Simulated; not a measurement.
# InAs (F-43m): bands and screening cutoff converge together, part 2 of 2

Can the band sum of G0W0 be converged at a fixed screening cutoff? A test on InAs (F-43m).

G0W0 on r2SCAN, plane waves, PAW; PAW set soft_1. Known limits of the many-body steps: not at the basis limit; screening runs away on this mesh; no spin-orbit coupling; coarse k mesh.

So far. Step 7 (229 empty bands, screening to 150 eV): The G0W0 gap on the mesh is 0.473 eV.

The database entry behind the starting cell differs from later determinations by our own check (about 0.4 % short), so it need not match the best structure at ambient conditions.

**8. 407 empty bands, screening to 220 eV**

input.yaml

```yaml
crystal:
  lattice:
    - [0.0, 3.018, 3.018]
    - [3.018, 0.0, 3.018]
    - [3.018, 3.018, 0.0]
  atoms:
    - { symbol: In, position: [0.0, 0.0, 0.0] }
    - { symbol: As, position: [0.25, 0.25, 0.25] }
kpoints:
  mp_grid: { grid: [4, 4, 4] }
hamiltonian:
  xc: r2scan
  pseudopotentials: { kind: paw, paw: { folder: soft_1 } }
scf:
  occupations: { method: fixed }
gw:
  n_empty_bands: 407
  ecut_chi: 220
  qp_bands: [v2, c2]
  qp_kpoints: band_edges
  screening: { model: contour_deformation }
```

Run with:

```console
$ dft run input.yaml --threads 3 --pin off --max-ram 92160MiB --backend cuda --events-out ev --progress --plain --runs-dir out --devices 1 --max-vram 13GiB
```

Numbers of over 12 decimals in the logs are rounded to 6 here.

The log of the run:

```text
GPUs: using 1 of 1 available (devices: 1).
[...]
GPU FFT provider: cuFFT
GPU libraries: cuBLAS 13.8.2, cuFFT 12.4.0, cuSOLVER 12.3.4
Crystal: 2 atoms, lattice volume = 54.978 Å³
Basis set: ecut = 500 eV, 1411 PW (Γ), exchange–correlation on 128×128×128 points (64 copies of the dense FFT grid, shifted against one another)
Bands: 18, of which v1, the nominal top of the filled ones, is band 14 counted from 1 (13 counted from 0)
[...]
1    16     12.5524    -7.3626    -4.5228   -11.7590  0.7554    12.4265    12.4260  root
[...]
6    13      5.1384   -15.4171     1.9172   -13.0879  0.7328     4.7189     4.7264  root
     6    14      5.1384   -15.4171     1.9172   -13.0879  0.7328     4.7189     4.7264  root
     6    15      9.3504    -6.3392    -3.7930    -9.8686  0.7815     9.0887     9.0868  root
     6    16      9.8953    -7.8771    -4.0287   -11.7409  0.7735     9.7311     9.7304  root
[key lines of the parts left out:]
SCF converged after 7 iterations
Free energy (F): -10477.107576 eV
Fermi energy:    7.557064 eV
```

Elapsed: 11 s, on 1 × NVIDIA H100 80GB HBM3 (shared by 6 runs) with 3 threads of AMD EPYC 7R13 (Zen 3), shared host; peak memory 1.5 GiB.

The G0W0 gap on the mesh is 0.432 eV.

**9. 124 empty bands, screening to 300 eV**

input.yaml, as its differences from that of step 8:

```diff
@@ -16,4 +16,4 @@
 gw:
-  n_empty_bands: 407
-  ecut_chi: 220
+  n_empty_bands: 124
+  ecut_chi: 300
   qp_bands: [v2, c2]
```

The log of the run:

```text
GPUs: using 1 of 1 available (devices: 1).
[...]
GPU FFT provider: cuFFT
GPU libraries: cuBLAS 13.8.2, cuFFT 12.4.0, cuSOLVER 12.3.4
Crystal: 2 atoms, lattice volume = 54.978 Å³
Basis set: ecut = 500 eV, 1411 PW (Γ), exchange–correlation on 128×128×128 points (64 copies of the dense FFT grid, shifted against one another)
Bands: 18, of which v1, the nominal top of the filled ones, is band 14 counted from 1 (13 counted from 0)
[...]
1    16     12.5524    -7.3626    -4.3805   -11.7590  0.7562    12.5682    12.5682  root
[...]
6    13      5.1384   -15.4171     2.0645   -13.0879  0.7325     4.8708     4.8736  root
     6    14      5.1384   -15.4171     2.0645   -13.0879  0.7325     4.8708     4.8736  root
     6    15      9.3504    -6.3392    -3.6853    -9.8686  0.7816     9.1951     9.1945  root
     6    16      9.8953    -7.8771    -3.8641   -11.7409  0.7736     9.8950     9.8950  root
[key lines of the parts left out:]
SCF converged after 7 iterations
Free energy (F): -10477.107576 eV
Fermi energy:    7.557064 eV
```

The job ended after 11 s (1 × NVIDIA H100 80GB HBM3 (shared by 6 runs) with 3 threads; peak memory 1.8 GiB; 14 s of CPU time).

The G0W0 gap on the mesh is 0.526 eV.

**10. 648 empty bands, screening to 300 eV**

input.yaml, as its differences from that of step 9:

```diff
@@ -16,3 +16,3 @@
 gw:
-  n_empty_bands: 124
+  n_empty_bands: 648
   ecut_chi: 300
```

The log of the run:

```text
GPUs: using 1 of 1 available (devices: 1).
[...]
GPU FFT provider: cuFFT
GPU libraries: cuBLAS 13.8.2, cuFFT 12.4.0, cuSOLVER 12.3.4
Crystal: 2 atoms, lattice volume = 54.978 Å³
Basis set: ecut = 500 eV, 1411 PW (Γ), exchange–correlation on 128×128×128 points (64 copies of the dense FFT grid, shifted against one another)
Bands: 18, of which v1, the nominal top of the filled ones, is band 14 counted from 1 (13 counted from 0)
[...]
1    16     12.5524    -7.3626    -4.5406   -11.7590  0.7555    12.4089    12.4082  root
[...]
6    13      5.1384   -15.4171     1.8903   -13.0879  0.7327     4.6910     4.6995  root
     6    14      5.1384   -15.4171     1.8903   -13.0879  0.7327     4.6910     4.6995  root
     6    15      9.3504    -6.3392    -3.8074    -9.8686  0.7816     9.0744     9.0724  root
     6    16      9.8953    -7.8771    -4.0511   -11.7409  0.7735     9.7089     9.7080  root
[key lines of the parts left out:]
SCF converged after 7 iterations
Free energy (F): -10477.107576 eV
Fermi energy:    7.557064 eV
```

Run time: 15 s. Hardware: 1 × NVIDIA H100 80GB HBM3 (shared by 6 runs) with 3 threads; peak memory 2 GiB.

The G0W0 gap on the mesh is 0.424 eV.

**11. The grid**

Start r2SCAN, 4×4×4 mesh. Times are wall times on 1 × NVIDIA H100 80GB HBM3 (shared by 6 runs) with 3 threads of AMD EPYC 7R13 (Zen 3), shared host, good to a factor of about two.

```csv
cutoff (eV),plane waves at q = 0,bands summed,gap (eV),Σc valence (eV),Σc conduction (eV),time
50,59,58,0.521,1.75,-3.34,9.3 s
50,59,243,0.491,1.53,-3.59,12 s
100,137,138,0.517,1.36,-3.74,8.3 s
100,137,662,0.475,1.24,-3.90,17 s
150,259,58,0.538,1.68,-3.39,8.4 s
150,259,243,0.473,1.21,-3.92,11 s
220,411,421,0.432,1.14,-4.05,11 s
300,645,138,0.526,1.33,-3.76,11 s
300,645,662,0.424,1.10,-4.09,15 s
```

**12. Summary of results**

```json
{"58 bands, 50 eV": "0.521 eV", "243 bands, 50 eV": "0.491 eV", "138 bands, 100 eV": "0.517 eV", "662 bands, 100 eV": "0.475 eV", "58 bands, 150 eV": "0.538 eV", "243 bands, 150 eV": "0.473 eV", "421 bands, 220 eV": "0.432 eV", "138 bands, 300 eV": "0.526 eV", "662 bands, 300 eV": "0.424 eV", "estimated limit along the diagonal": "0.41 eV", "mesh and start": "4×4×4, r2SCAN"}
```

In words: At 50 eV, going from 58 to 243 bands moves the gap by −0.03 eV. At 100 eV, going from 138 to 662 bands moves the gap by −0.04 eV. At 150 eV, going from 58 to 243 bands moves the gap by −0.06 eV. At 300 eV, going from 138 to 662 bands moves the gap by −0.10 eV. At 58 bands, raising the cutoff from 50 to 150 eV moves it by +0.02 eV. At 243 bands, raising the cutoff from 50 to 150 eV moves it by −0.02 eV. At 138 bands, raising the cutoff from 100 to 300 eV moves it by +0.01 eV. At 662 bands, raising the cutoff from 100 to 300 eV moves it by −0.05 eV. Along the diagonal, where both rise together, the two highest rungs point to 0.41 eV. Gaps are over the mesh's points; an edge off the mesh would be missed. A low cutoff hides what high bands add, so a band series at one cutoff can look settled before the gap is. The 4×4×4 mesh is coarse for this cell (its supercell is 17 Å along the shortest edge). The RPA ε∞ on it, from the r2SCAN start, is 607.37; such meshes misread the long-range screening, most where the gap is narrow. On this mesh the RPA ε∞ passes 90, more than nearly any semiconductor shows; a coarse mesh does this where one point with a narrow direct gap carries much weight. The screening is then too strong, and the G0W0 gap should not be taken as the material's. The many-body steps are scalar-relativistic: spin-orbit coupling is not in them.

[Paths, hosts, dates, memory and timing lines, banners, echoed tables and standing remarks are left out of the program output.]

[Logs are printed without paths, hosts, clocks, repeated set-up lines and the standing remarks that a program may print on its own settings, such as how far it seeks lower states.]

[Runs of the session that timed out or met a known fault of the program may be left out.]

[Cells called generated may have been cut or substituted from an entry of the Crystallography Open Database or the Materials Project.]

[Hosts, paths, dates, database ids (printed as entryN), source tags and the programs' standing remarks are cut or masked in the printed files.]
